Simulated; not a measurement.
# Collinear magnetic orders of GdSi2Ni2

Does GdSi2Ni2 prefer parallel or opposed moments?

Program: an electronic-structure code. Level of theory: LDA with U = 6 eV on Gd f; plane-wave spin-polarised DFT, collinear, default PAW files, self-consistent single point. Results are calculated unless marked as measured.

### 1. The starting structure

The structure is tetragonal, space group I4/mmm (No. 139). The conventional cell has a = 3.969 Å, b = 3.969 Å, c = 9.531 Å, α = 90.00°, β = 90.00°, γ = 90.00°. Gd has 10 Si at 3.06 to 3.54 Å and 8 Ni at 3.10 Å nearest. Nearest to Si lie 4 Ni at 2.30 Å and 1 Si at 2.45 Å and 5 Gd at 3.06 to 3.54 Å. Nearest to Ni lie 4 Si at 2.30 Å and 4 Ni at 2.81 Å and 4 Gd at 3.10 Å. Farther neighbours are not listed.

### 2. Start 1: ferro +++

The first start has every moment pointing the same way.

input.yaml reads:

```yaml
crystal:
  lattice:
    - [-1.98451764, 1.98451764, 4.7653204]
    - [1.98451764, -1.98451764, 4.7653204]
    - [1.98451764, 1.98451764, -4.7653204]
  atoms:
    - { symbol: Gd, position: [0.0, 0.0, 0.0], spin: 7.0 }
    - { symbol: Si, position: [0.62875996, 0.62875996, 0.0] }
    - { symbol: Si, position: [0.37124004, 0.37124004, 0.0] }
    - { symbol: Ni, position: [0.25, 0.75, 0.5], spin: 1.0 }
    - { symbol: Ni, position: [0.75, 0.25, 0.5], spin: 1.0 }
magnetization:
  spin_polarized: true
kpoints:
  mp_grid: { grid: [14, 14, 14] }
hamiltonian:
  xc: lda
  hubbard:
    sites: [{ species: Gd, l: f, u_eff: 6.0 }]
    projectors: ortho-atomic
scf:
  occupations: { method: fermi_dirac, width: 0.1 }
  lower_state_search: "off"
checkpoint:
  write: ground.run
  compress: false
  write_wavefunctions: false
  write_every: 100000
```

Started as:

```sh
$ dft run input.yaml --threads 4 --pin off --max-ram 8192MiB --backend cpu --events-out ev --progress --plain --runs-dir out
```

Numbers of over 12 decimals in the logs are rounded to 6 here.

What it wrote:

```text
Engine: dft, aarch64-unknown-linux-gnu
Pseudopotentials: kind: paw
Pseudopotential: Gd, paw, valence charge 18, recommended cutoff 420 eV (normal), Gd.paw
Pseudopotential: Si, paw, valence charge 4, recommended cutoff 420 eV (normal), Si.paw
Pseudopotential: Ni, paw, valence charge 18, recommended cutoff 420 eV (normal), Ni.paw
Functional definition: SPW92
  exchange = slater_x
  correlation = pw_c
Crystal: 5 atoms, lattice volume = 75.069 Å³
Basis set: ecut = 420 eV, 1459 PW (Γ)
Bands: 43, of which v1, the nominal top of the filled ones, is band 31 counted from 1 (30 counted from 0)
Symmetry: 16 space group operations
Space group: I4/mmm (ITA 139), of the structure as read, at distance tolerance 4.2e-5 Å
Magnetic group: BNS 139.531 (UNI 1191), of the structure as read, at distance tolerance 4.2e-5 Å
k-points: 244 of 2744
Non-local potential: Gd, projectors of the file, l = 0: 3, l = 1: 2, l = 2: 2, l = 3: 3
Non-local potential: Si, projectors of the file, l = 0: 2, l = 1: 2, l = 2: 2
Non-local potential: Ni, projectors of the file, l = 0: 3, l = 1: 2, l = 2: 3, l = 3: 1
PAW form: soft (Blöchl's): semilocal exchange-correlation on the pseudo side does not see the compensation charge
PAW frozen core: Gd, regenerated for the run's functional, and the local potential with it (the file was generated under x = pbe(κ = 0.804, μ = 0.219515), c = pbe(β = 0.066725))
PAW frozen core: Si, regenerated for the run's functional, and the local potential with it (the file was generated under x = pbe(κ = 0.804, μ = 0.219515), c = pbe(β = 0.066725))
PAW frozen core: Ni, regenerated for the run's functional, and the local potential with it (the file was generated under x = pbe(κ = 0.804, μ = 0.219515), c = pbe(β = 0.066725))
PAW one-centre angular grid: Gd, 590 points (default); XC on 64 Gauss nodes
PAW one-centre angular grid: Si, 110 points (default); XC on 64 Gauss nodes
PAW one-centre angular grid: Ni, 590 points (default); XC on 64 Gauss nodes
Initial density: superposition of atomic densities (chi_scale 0.1, normalization cell, long waves kept (reshape's long-wave potential 0.00 eV rms))
Starting moments: Σ|m| = 9 μB on 3 of 5 sites
Initial wavefunctions: pseudopotential atomic-orbital guess
Functional: x = slater, c = lda
SCF iter   1: F=—  HF=-21892.897650 eV  |F-HF|=—  |Δ(HF+E_count)|=         —  Δρ=1.96e-1 (↑1.81e-1 ↓1.96e-1)  dr2=5.96e0  dr2_m=2.24e1  M=8.442 μB ∫|m|=8.561 μB  β_m=0.30  ethr=3.10e-3  ⟨swp⟩=6.4  Hψ=79632  notcnv=0
preconditioner: auto → Kerker (q_TF=auto, 2.643 Å⁻¹)  [metal: Δε(μ)=0.006 eV  Ē_g=9.679 eV  σ=0.100 eV  W_gap=0.01  n_scr=32 (ndim 8)  ℏωp=28.4 eV  f_vac=0.000  D(μ)=3.26/eV (n_scr^D=32)]
spin=Collinear: Kerker preconditioning applied to the charge; magnetization (m = ρ↑ − ρ↓) channel mixes plain (no charge-response kernel on spin).
SCF iter   2: F=—  HF=-21893.859347 eV  |F-HF|=—  |Δ(HF+E_count)|=   9.62e-1  Δρ=1.59e-1 (↑1.19e-1 ↓1.59e-1)  dr2=3.31e0  dr2_m=1.27e1  M=7.857 μB ∫|m|=7.939 μB  β_m=0.30  ethr=3.10e-3  ⟨swp⟩=2.8  Hψ=45180  notcnv=0  defer=990
SCF iter   3: F=—  HF=-21894.409333 eV  |F-HF|=—  |Δ(HF+E_count)|=   5.50e-1  Δρ=1.04e-1 (↑8.86e-2 ↓1.04e-1)  dr2=3.48e-1  dr2_m=6.34e0  M=7.834 μB ∫|m|=7.926 μB  β_m=0.30  ethr=3.10e-3  ⟨swp⟩=2.3  Hψ=33339  notcnv=0  defer=1368
SCF iter   4: F=—  HF=-21894.832385 eV  |F-HF|=—  |Δ(HF+E_count)|=   4.23e-1  Δρ=7.30e-2 (↑6.96e-2 ↓7.30e-2)  dr2=5.31e-2  dr2_m=3.49e0  M=7.736 μB ∫|m|=7.828 μB  β_m=0.30  ethr=5.62e-4  ⟨swp⟩=2.3  Hψ=36814  notcnv=0  defer=1359
SCF iter   5: F=—  HF=-21895.017758 eV  |F-HF|=—  |Δ(HF+E_count)|=   1.85e-1  Δρ=5.31e-2 (↑5.29e-2 ↓5.31e-2)  dr2=3.23e-2  dr2_m=1.93e0  M=7.643 μB ∫|m|=7.732 μB  β_m=0.30  ethr=8.56e-5  ⟨swp⟩=2.5  Hψ=35782  notcnv=0  defer=1359
SCF iter   6: F=—  HF=-21895.135718 eV  |F-HF|=—  |Δ(HF+E_count)|=   1.18e-1  Δρ=3.98e-2 (↑3.98e-2 ↓3.60e-2)  dr2=4.84e-2  dr2_m=9.76e-1  M=7.599 μB ∫|m|=7.687 μB  β_m=0.30  ethr=5.21e-5  ⟨swp⟩=2.5  Hψ=36955  notcnv=0  defer=1359
SCF iter   7: F=—  HF=-21895.190923 eV  |F-HF|=—  |Δ(HF+E_count)|=   5.52e-2  Δρ=2.92e-2 (↑2.92e-2 ↓2.65e-2)  dr2=1.39e-2  dr2_m=5.32e-1  M=7.532 μB ∫|m|=7.617 μB  β_m=0.30  ethr=5.21e-5  ⟨swp⟩=2.0  Hψ=27810  notcnv=0  defer=1308
Mixer restart at iter 7: flushing history
spin-set hold released at iteration 7 (site moments contracting): the magnetisation degrees of freedom join the quasi-Newton model from the next iteration; the mixer history was flushed
SCF iter   8: F=—  HF=-21895.221525 eV  |F-HF|=—  |Δ(HF+E_count)|=   3.06e-2  Δρ=2.09e-2 (↑2.09e-2 ↓2.05e-2)  dr2=3.33e-4  dr2_m=2.95e-1  M=7.475 μB ∫|m|=7.556 μB  β_m=0.65  ethr=2.25e-5  ⟨swp⟩=1.5  Hψ=27733  notcnv=0  defer=1285
SCF iter   9: F=—  HF=-21895.310344 eV  |F-HF|=—  |Δ(HF+E_count)|=   8.88e-2  Δρ=1.76e-2 (↑1.76e-2 ↓1.18e-2)  dr2=4.53e-1  dr2_m=5.96e-3  M=7.317 μB ∫|m|=7.391 μB  β_m=0.48  ethr=5.38e-7  ⟨swp⟩=4.1  Hψ=62575  notcnv=0  defer=1264
SCF iter  10: F=—  HF=-21895.263321 eV  |F-HF|=—  |Δ(HF+E_count)|=   4.70e-2  Δρ=5.96e-3 (↑1.80e-3 ↓5.96e-3)  dr2=1.14e-2  dr2_m=9.84e-3  M=7.293 μB ∫|m|=7.362 μB  β_m=0.74  ethr=5.38e-7  ⟨swp⟩=4.0  Hψ=61229  notcnv=0  defer=1260
SCF iter  11: F=—  HF=-21895.264226 eV  |F-HF|=—  |Δ(HF+E_count)|=   9.05e-4  Δρ=1.91e-3 (↑1.08e-3 ↓1.91e-3)  dr2=4.80e-4  dr2_m=1.51e-3  M=7.251 μB ∫|m|=7.315 μB  β_m=0.87  ethr=5.38e-7  ⟨swp⟩=2.5  Hψ=38831  notcnv=0  defer=1224
SCF iter  12: F=—  HF=-21895.264597 eV  |F-HF|=—  |Δ(HF+E_count)|=   3.72e-4  Δρ=6.79e-4 (↑6.79e-4 ↓1.28e-4)  dr2=3.10e-4  dr2_m=6.21e-5  M=7.224 μB ∫|m|=7.285 μB  β_m=0.68  ethr=5.38e-7  ⟨swp⟩=2.5  Hψ=36733  notcnv=0  defer=1224
SCF iter  13: F=—  HF=-21895.264344 eV  |F-HF|=—  |Δ(HF+E_count)|=   2.53e-4  Δρ=2.90e-4 (↑2.90e-4 ↓2.53e-4)  dr2=1.65e-4  dr2_m=9.09e-7  M=7.221 μB ∫|m|=7.281 μB  β_m=0.84  ethr=5.00e-7  ⟨swp⟩=2.0  Hψ=33186  notcnv=0  defer=1224
SCF iter  14: F=—  HF=-21895.264326 eV  |F-HF|=—  |Δ(HF+E_count)|=   1.78e-5  Δρ=1.58e-5 (↑1.58e-5 ↓1.47e-5)  dr2=8.17e-8  dr2_m=1.42e-7  M=7.220 μB ∫|m|=7.281 μB  β_m=0.81  ethr=1.61e-10  ⟨swp⟩=3.7  Hψ=75226  notcnv=0
SCF iter  15: F=—  HF=-21895.264327 eV  |F-HF|=—  |Δ(HF+E_count)|=   1.66e-7  Δρ=1.04e-5 (↑1.04e-5 ↓1.02e-5)  dr2=2.05e-7  dr2_m=4.18e-9  M=7.221 μB ∫|m|=7.281 μB  β_m=0.90  ethr=1.32e-10  ⟨swp⟩=3.0  Hψ=51046  notcnv=0
SCF iter  16: F=-21895.264327 eV  HF=-21895.264327 eV  |F-HF|=5.17e-9  |Δ(HF+E_count)|=   1.42e-8  Δρ=2.55e-6 (↑2.55e-6 ↓1.05e-6)  dr2=7.26e-9  dr2_m=5.66e-10  M=7.221 μB ∫|m|=7.281 μB  ethr=1.32e-10  ⟨swp⟩=1.1  Hψ=53051  notcnv=0
SCF 1 converged in 16 iterations: F = -21895.264327 eV  dr2 = 7.26e-9
  greatest PAW one-centre occupation: 1.002 electrons in one spin orbital (limit 2), on the Ni atom at site 4 (counted from 0), in its partial waves of l = 1
SCF converged after 16 iterations
Magnetization: 7.2207 μB (34.6103 up, 27.3897 down)
Absolute magnetization: 7.2815 μB (∫|ρ↑−ρ↓|, with the PAW one-centre terms)
Spin contamination: 0.0877 ħ² per cell (⟨S²⟩ above its minimum at these occupations)
Per-site moments (μB) at R_I (Å): [(7.067068, 1.263527), (-0.0078254, 0.947267), (-0.0078254, 0.947267), (0.023359, 0.947267), (0.023359, 0.947267)]
Free energy (F): -21895.264327 eV
Harris-Foulkes:  -21895.264327 eV  (|F-HF|=5.17e-9)
Internal energy: -21895.160714 eV  (E = F + TS)
E sigma→0 (E₀):  -21895.212520 eV
Entropy (-TS):   -0.103613 eV (-20.723 meV/atom)
Fermi energy:    14.266524 eV
--- Per-component energies (eV) ---
  E_band       = -651.554562
  E_kinetic    = 1064.426277
  E_local      = -11058.222688  (includes V_loc(G=0)·N_el)
  E_nonlocal   = 1620.453717
  E_hartree    = 4741.745240
  E_xc         = -516.784940
  E_vxc        = -574.401044  (∫ρ·V_xc dr)
  E_hubbard    = 0.110378  (on-site DFT+U / exact-exchange correction)
  E_vhub       = -20.845870  (the Hubbard potential's part of the band-sum identity)
  E_paw        = -10343.702305  (= ΣΔE_a)
  E_vpaw       = -1166.464364  (= ΣTr[D̂ρ^β])
  E_aug_tail   = 0.000889  (compensation charges beyond the density's cutoff)
  E_ewald      = -7405.503217
  E_core_change = 2.315936  (= ΣΔE_core)
  E_smearing   = -0.103613  (= −TS)
  E_closure    = -0.000000  (closes the sum)
  Σ components = -21895.264327   (vs F -21895.264327, Δ=0.00e0)
Occupation matrices written to <dir>
```

Elapsed: 42 s, on 4 threads of Arm Neoverse V2, shared host; peak memory 1.4 GiB.

Reading the cycles: dr2 is the Hartree energy of the density residual (eV), the measure of convergence; HF is the Harris–Foulkes estimate of the energy, which meets the free energy F at convergence.

Site moment by atom:

| atom | site moment (μB) |
| --- | --- |
| Gd1 | 7.07 |
| Si2 | -0.01 |
| Si3 | -0.01 |
| Ni4 | 0.02 |
| Ni5 | 0.02 |

The run ends ferromagnetic, with moments up to 7.07 μB; some typed moments fell under 0.15 μB.

### 3. Run 2 (ferri ++−)

Now an order with opposed moments, at the same cutoff and smearing.

Changes to input.yaml since step 2:

```diff
@@ -10,3 +10,3 @@
     - { symbol: Ni, position: [0.25, 0.75, 0.5], spin: 1.0 }
-    - { symbol: Ni, position: [0.75, 0.25, 0.5], spin: 1.0 }
+    - { symbol: Ni, position: [0.75, 0.25, 0.5], spin: -1.0 }
 magnetization:
```

What it wrote:

```text
[...]
Crystal: 5 atoms, lattice volume = 75.069 Å³
Basis set: ecut = 420 eV, 1459 PW (Γ)
Bands: 43, of which v1, the nominal top of the filled ones, is band 31 counted from 1 (30 counted from 0)
Symmetry: 8 space group operations
[...]
k-points: 244 of 2744 (time reversal used)
[...]
Starting moments: Σ|m| = 9 μB on 3 of 5 sites
[...]
SCF iter   1: F=—  HF=-21892.845803 eV  |F-HF|=—  |Δ(HF+E_count)|=         —  Δρ=2.05e-1 (↑1.74e-1 ↓2.05e-1)  dr2=5.34e0  dr2_m=2.29e1  M=7.503 μB ∫|m|=8.257 μB  β_m=0.30  ethr=3.10e-3  ⟨swp⟩=6.2  Hψ=79808  notcnv=0  defer=11
[...]
SCF iter  17: F=-21895.264327 eV  HF=-21895.264327 eV  |F-HF|=3.97e-9  |Δ(HF+E_count)|=  5.38e-10  Δρ=1.49e-6 (↑1.26e-6 ↓1.49e-6)  dr2=4.38e-9  dr2_m=8.81e-11  M=7.221 μB ∫|m|=7.281 μB  ethr=3.95e-11  ⟨swp⟩=1.4  Hψ=50661  notcnv=0
SCF 1 converged in 17 iterations: F = -21895.264327 eV  dr2 = 4.38e-9
[...]
SCF converged after 17 iterations
an eigenvalue changed by more than its tolerance at an iteration that met the thresholds in force, so the SCF went on 1 time: the last check found none over its tolerance
Magnetization: 7.2207 μB (34.6103 up, 27.3897 down)
Absolute magnetization: 7.2815 μB (∫|ρ↑−ρ↓|, with the PAW one-centre terms)
[...]
Per-site moments (μB) at R_I (Å): [(7.067069, 1.263527), (-0.00782533, 0.947267), (-0.00782533, 0.947267), (0.023350, 0.947267), (0.023347, 0.947267)]
Free energy (F): -21895.264327 eV
[...]
Internal energy: -21895.160714 eV  (E = F + TS)
E sigma→0 (E₀):  -21895.212520 eV
Entropy (-TS):   -0.103613 eV (-20.723 meV/atom)
Fermi energy:    14.266524 eV
[...]
Occupation matrices written to <dir>
```

Wall time 84 s (4 threads); peak memory 1.5 GiB.

Site moment by atom:

| atom | site moment (μB) |
| --- | --- |
| Gd1 | 7.07 |
| Si2 | -0.01 |
| Si3 | -0.01 |
| Ni4 | 0.02 |
| Ni5 | 0.02 |

The run ends ferromagnetic, with moments up to 7.07 μB; some typed moments fell under 0.15 μB.

### 4. Order 3, typed as antiferro q=(0,1/2,0) +−−++−

Wavevectors q are in fractions of the reciprocal vectors of the first cell as typed.

The cell is doubled to 10 atoms to hold this order.

input.yaml, the sections that differ from step 3:

```yaml
crystal:
  lattice:
    - [-1.98451764, 1.98451764, 4.7653204]
    - [3.96903528, -3.96903528, 9.5306408]
    - [1.98451764, 1.98451764, -4.7653204]
  atoms:
    - { symbol: Gd, position: [0.0, 0.0, 0.0], spin: 7.0 }
    - { symbol: Gd, position: [0.0, 0.5, 0.0], spin: -7.0 }
    - { symbol: Si, position: [0.62875996, 0.31437998, 0.0] }
    - { symbol: Si, position: [0.62875996, 0.81437998, 0.0] }
    - { symbol: Si, position: [0.37124004, 0.18562002, 0.0] }
    - { symbol: Si, position: [0.37124004, 0.68562002, 0.0] }
    - { symbol: Ni, position: [0.25, 0.375, 0.5], spin: -1.0 }
    - { symbol: Ni, position: [0.25, 0.875, 0.5], spin: 1.0 }
    - { symbol: Ni, position: [0.75, 0.125, 0.5], spin: 1.0 }
    - { symbol: Ni, position: [0.75, 0.625, 0.5], spin: -1.0 }
kpoints:
  mp_grid: { grid: [14, 7, 14] }
# magnetization, hamiltonian, scf, checkpoint: as in step 3
```

What it wrote:

```text
[...]
Crystal: 10 atoms, lattice volume = 150.138 Å³
Basis set: ecut = 420 eV, 2933 PW (Γ)
Bands: 86, of which v1, the nominal top of the filled ones, is band 62 counted from 1 (61 counted from 0)
Symmetry: 4 space group operations
[...]
k-points: 372 of 1372
[...]
Starting moments: Σ|m| = 18 μB on 6 of 10 sites
[...]
Free energy (F): -43790.532718 eV
[...]
Internal energy: -43790.325316 eV  (E = F + TS)
E sigma→0 (E₀):  -43790.429017 eV
Entropy (-TS):   -0.207402 eV (-20.740 meV/atom)
Fermi energy:    14.260620 eV
[...]
Occupation matrices written to <dir>
[key lines of the parts left out:]
SCF converged after 17 iterations
Magnetization: 0.0000 μB (62.0000 up, 62.0000 down)
```

Wall time 4.1 min (4 threads); peak memory 6.8 GiB; 16 min of CPU time.

Site moment by atom:

| atom | site moment (μB) |
| --- | --- |
| Gd1 | 7.07 |
| Gd2 | -7.07 |
| Si3 | 0.00 |
| Si4 | 0.00 |
| Si5 | 0.00 |
| Si6 | 0.00 |
| Ni7 | -0.01 |
| Ni8 | 0.01 |
| Ni9 | 0.01 |
| Ni10 | -0.01 |

The run ends antiferromagnetic, with moments up to 7.07 μB; some typed moments fell under 0.15 μB, 0.407 meV an atom below the first run in free energy.

(Part 1 of 2 ends here.)

[Logs and program files are shortened in this print: banners, set-up blocks, solver, clock and traceback lines can be left out without a mark of their own.]

[Logs are printed without paths, hosts, clocks, repeated set-up lines and the standing remarks that a program may print on its own settings, such as how far it seeks lower states.]

[Hosts, paths, dates, database ids (printed as entryN), source tags and the programs' standing remarks are cut or masked in the printed files.]

[Where a cell is said to come from a database of computed structures, the database is the Materials Project.]
